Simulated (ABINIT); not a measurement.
# Beyond one shot: CsHgF3 (Pm-3m), part 2 of 2

How far does self-consistency move the gap of CsHgF3 (Pm-3m)?

ABINIT 10.8.3; LDA and many-body steps on it, plane waves. Known limits of the many-body steps: not at the basis limit; d shell near the gap, gap tends to lie low; no spin-orbit coupling; coarse k mesh.

So far. Step 10 (evGW, cycle 1): Against G0W0 in ABINIT (2×2×2 mesh, 88 bands, screening to 106.1 eV, Godby-Needs plasmon pole), the gap moves by +0.863 eV. Step 13 (evGW, cycle 2): Against the cycle before, the gap moves by +0.114 eV.

## 16. evGW, cycle 3

This step: evGW on LDA, plane waves, norm-conserving pseudopotentials.

Contents of run.abi:

```
acell 3*1.0 Angstrom
rprim 
  4.570000000000 0.000000000000 0.000000000000
  0.000000000000 4.570000000000 0.000000000000
  0.000000000000 0.000000000000 4.570000000000
ntypat 3
znucl 55 80 9
natom 5
typat 1 2 3 3 3
xred 
  0.000000000000 0.000000000000 0.000000000000
  0.500000000000 0.500000000000 0.500000000000
  0.000000000000 0.500000000000 0.500000000000
  0.500000000000 0.000000000000 0.500000000000
  0.500000000000 0.500000000000 0.000000000000
pp_dirpath "pseudos"
pseudos "Cs.upf, Hg.upf, F.upf"
ecut 36
ngkpt 2 2 2
nshiftk 1
shiftk 0 0 0
kptopt 1
chksymbreak 0
istwfk *1
occopt 1
irdwfk 1
optdriver 4
nband 88
gwcalctyp 10
ecutsigx 36
symsigma 1
nkptgw 4
kptgw 
  0.0000000000 0.0000000000 0.0000000000
  0.5000000000 0.0000000000 0.0000000000
  0.5000000000 0.5000000000 0.0000000000
  0.5000000000 0.5000000000 0.5000000000
bdgw 
  9 35
  9 35
  9 35
  9 35
ecuteps 3.9
irdscr 1
ppmodel 1
irdqps 1
indata_prefix "in"
outdata_prefix "out"
tmpdata_prefix "tmp"
```

Run with:

```sh
OMP_NUM_THREADS=1 mpirun -n 8 abinit run.abi > log
```

The job ended after 52 s (8 MPI ranks of Arm Neoverse N1, shared host; peak memory 3.1 GiB).

This step gave:

* quasiparticle gap on the mesh: 3.367 eV
* gap of the density functional on the mesh: 0.4452 eV
* k of the valence top: 0.5, 0.5, 0
* k of the conduction bottom: 0, 0, 0
* least direct quasiparticle gap on the computed points: 6.463 eV

Against the cycle before, the gap moves by +0.017 eV.

## 17. Screening, 2×2×2 mesh, 88 bands, screening to 106.1 eV

This step: RPA screening on LDA, plane waves, norm-conserving pseudopotentials.

run.abi, as its differences from that of step 16:

```diff
@@ -26,22 +26,13 @@
 irdwfk 1
-optdriver 4
+optdriver 3
 nband 88
+ecuteps 3.9
+inclvkb 2
+awtr 1
+symchi 1
 gwcalctyp 10
-ecutsigx 36
-symsigma 1
-nkptgw 4
-kptgw 
-  0.0000000000 0.0000000000 0.0000000000
-  0.5000000000 0.0000000000 0.0000000000
-  0.5000000000 0.5000000000 0.0000000000
-  0.5000000000 0.5000000000 0.5000000000
-bdgw 
-  9 35
-  9 35
-  9 35
-  9 35
-ecuteps 3.9
-irdscr 1
-ppmodel 1
-irdqps 1
+mbpt_sciss 3.509 eV
+nqptdm 1
+qptdm 
+  0 0 0
 indata_prefix "in"
```

Run time: 15 s. Hardware: 8 MPI ranks; peak memory 1.7 GiB; 2 min of CPU time.

Numbers from this step:

- ε∞ with local fields, on this mesh, along the program's q direction: 2.570
- the same without local fields: 2.748
- plasma frequency: 26.88 eV
- plane waves in the screening matrix: 251

This screening uses the functional's bands under a rigid shift, the mean opening of the cycle before.

## 18. Screening, 2×2×2 mesh, 88 bands, screening to 106.1 eV

This step: RPA screening on LDA from quasiparticle energies, plane waves, norm-conserving pseudopotentials.

run.abi, as its differences from that of step 17:

```diff
@@ -32,7 +32,9 @@
 symchi 1
+irdqps 1
 gwcalctyp 10
-mbpt_sciss 3.509 eV
-nqptdm 1
+nqptdm 3
 qptdm 
-  0 0 0
+  0.5000000000 0.0000000000 0.0000000000
+  0.5000000000 0.5000000000 0.0000000000
+  0.5000000000 0.5000000000 0.5000000000
 indata_prefix "in"
```

Contents of mrgscr.stdin:

```
2
merged
q0_SCR
out_SCR
1
```

Run with:

```sh
OMP_NUM_THREADS=1 mpirun -n 8 abinit run.abi > log; mrgscr < mrgscr.stdin
```

Run time: 12 s. Hardware: 8 MPI ranks; peak memory 1.3 GiB.

Numbers from this step:

| Quantity | Value |
| --- | --- |
| plasma frequency | 26.88 eV |
| plane waves in the screening matrix | 251 |

This screening reads the quasiparticle levels of the cycle before.

## 19. evGW, cycle 4

This step: evGW on LDA, plane waves, norm-conserving pseudopotentials.

run.abi, as its differences from that of step 18:

```diff
@@ -26,12 +26,10 @@
 irdwfk 1
-optdriver 3
+optdriver 4
 nband 88
-ecuteps 3.9
-inclvkb 2
-awtr 1
-symchi 1
-irdqps 1
 gwcalctyp 10
-nqptdm 3
-qptdm 
+ecutsigx 36
+symsigma 1
+nkptgw 4
+kptgw 
+  0.0000000000 0.0000000000 0.0000000000
   0.5000000000 0.0000000000 0.0000000000
@@ -39,2 +37,11 @@
   0.5000000000 0.5000000000 0.5000000000
+bdgw 
+  9 35
+  9 35
+  9 35
+  9 35
+ecuteps 3.9
+irdscr 1
+ppmodel 1
+irdqps 1
 indata_prefix "in"
```

Run with:

```sh
OMP_NUM_THREADS=1 mpirun -n 8 abinit run.abi > log
```

The job ended after 54 s (8 MPI ranks; peak memory 3.1 GiB).

Numbers from this step:

```yaml
quasiparticle_gap_on_the_mesh: 3.37 eV
gap_of_the_density_functional_on_the_mesh: 0.4452 eV
k_of_the_valence_top: 0.5, 0.5, 0
k_of_the_conduction_bottom: 0, 0, 0
least_direct_quasiparticle_gap_on_the_computed_points: 6.466 eV
```

Against the cycle before, the gap moves by +0.003 eV.

## 20. The runs together

Times are wall times on 8 MPI ranks of Arm Neoverse N1, shared host, good to a factor of about two. A run's time includes the screening step that it read.

| run | mesh | bands | screening cutoff (eV) | DFT gap (eV) | gap on the mesh (eV) | direct (eV) | ε∞ used | time |
| --- | --- | --- | --- | --- | --- | --- | --- | --- |
| G0W0 | 2×2×2 | 88 | 106.1 | 0.445 | 2.373 | 5.123 | 3.36 | 31 s |
| evGW0, cycle 1 | 2×2×2 | 88 | 106.1 | 0.445 | 2.760 | 5.717 | 3.36 | 72 s |
| evGW0, cycle 2 | 2×2×2 | 88 | 106.1 | 0.445 | 2.625 | 5.548 | 3.36 | 71 s |
| evGW0, cycle 3 | 2×2×2 | 88 | 106.1 | 0.445 | 2.629 | 5.555 | 3.36 | 72 s |
| evGW, cycle 1 | 2×2×2 | 88 | 106.1 | 0.445 | 3.236 | 6.304 | 2.69 | 77 s |
| evGW, cycle 2 | 2×2×2 | 88 | 106.1 | 0.445 | 3.350 | 6.442 | 2.59 | 81 s |
| evGW, cycle 3 | 2×2×2 | 88 | 106.1 | 0.445 | 3.367 | 6.463 | 2.57 | 82 s |
| evGW, cycle 4 | 2×2×2 | 88 | 106.1 | 0.445 | 3.370 | 6.466 | 2.57 | 81 s |

## 21. What came out

| Property | Result |
| --- | --- |
| G0W0 | 2.373 eV |
| evGW0, cycle 1 | 2.760 eV |
| evGW0, cycle 2 | 2.625 eV |
| evGW0, cycle 3 | 2.629 eV |
| evGW, cycle 1 | 3.236 eV |
| evGW, cycle 2 | 3.350 eV |
| evGW, cycle 3 | 3.367 eV |
| evGW, cycle 4 | 3.370 eV |
| known limits | not at the basis limit; d shell near the gap, gap tends to lie low; no spin-orbit coupling; coarse k mesh |

What this shows: Only the bands that the input lists are updated; the others, empty or deep, keep the functional's energies or take a rigid shift. The evGW loop starts from the last levels of evGW0, so its cycles and time come on top of those. evGW0 ends at 2.63 eV, +0.26 eV from G0W0, after 3 cycles that took 2.5 min beside the first screening; the last moved the gap by 0.004 eV. evGW ends at 3.37 eV, +1.00 eV from G0W0, after 4 cycles that took 5.4 min beside the first screening; the last moved the gap by 0.003 eV. The first cycle of evGW0 takes the full correction, without the factor Z, so it overshoots the one-shot value. Bands and cutoff are finite, so the gap is not at the basis limit. The miss can reach some tenths of an eV and take either sign; the mesh is an error of its own. The 2×2×2 mesh is coarse for this cell, which bears on the long-range parts of exchange and screening. This is the ideal cubic cell; many perovskites, halides above all, are cubic only on average, and local tilts or off-centring can widen the gap. In the updated screening the q = 0 part is built from Kohn-Sham bands under a rigid shift, the other q from the quasiparticle levels. A d shell, filled or nearly so, lies near the gap. One-shot GW converges very slowly in bands there, not always from below, and on a semilocal start the gap tends to come out low; starts rich in exact exchange can overshoot instead. The many-body steps are scalar-relativistic: spin-orbit coupling is not in them.

[Paths, hosts, dates, memory and timing lines, banners, echoed tables and standing remarks are left out of the program output.]

[Logs are printed without paths, hosts, clocks, repeated set-up lines and the standing remarks that a program may print on its own settings, such as how far it seeks lower states.]

[Runs of the session that timed out or met a known fault of the program may be left out.]

[Hosts, paths, dates, database ids (printed as entryN), source tags and the programs' standing remarks are cut or masked in the printed files.]

[G0W0 gaps are taken among the corrected bands and points alone; a level outside them can change the order at an edge.]

[Where the unnamed code stands beside ABINIT at settings called matched, ABINIT's density can come from a denser mesh and the files from another edition; pairs whose starting gaps differed by over 0.03 eV were left out, so agreement reads better than it is.]
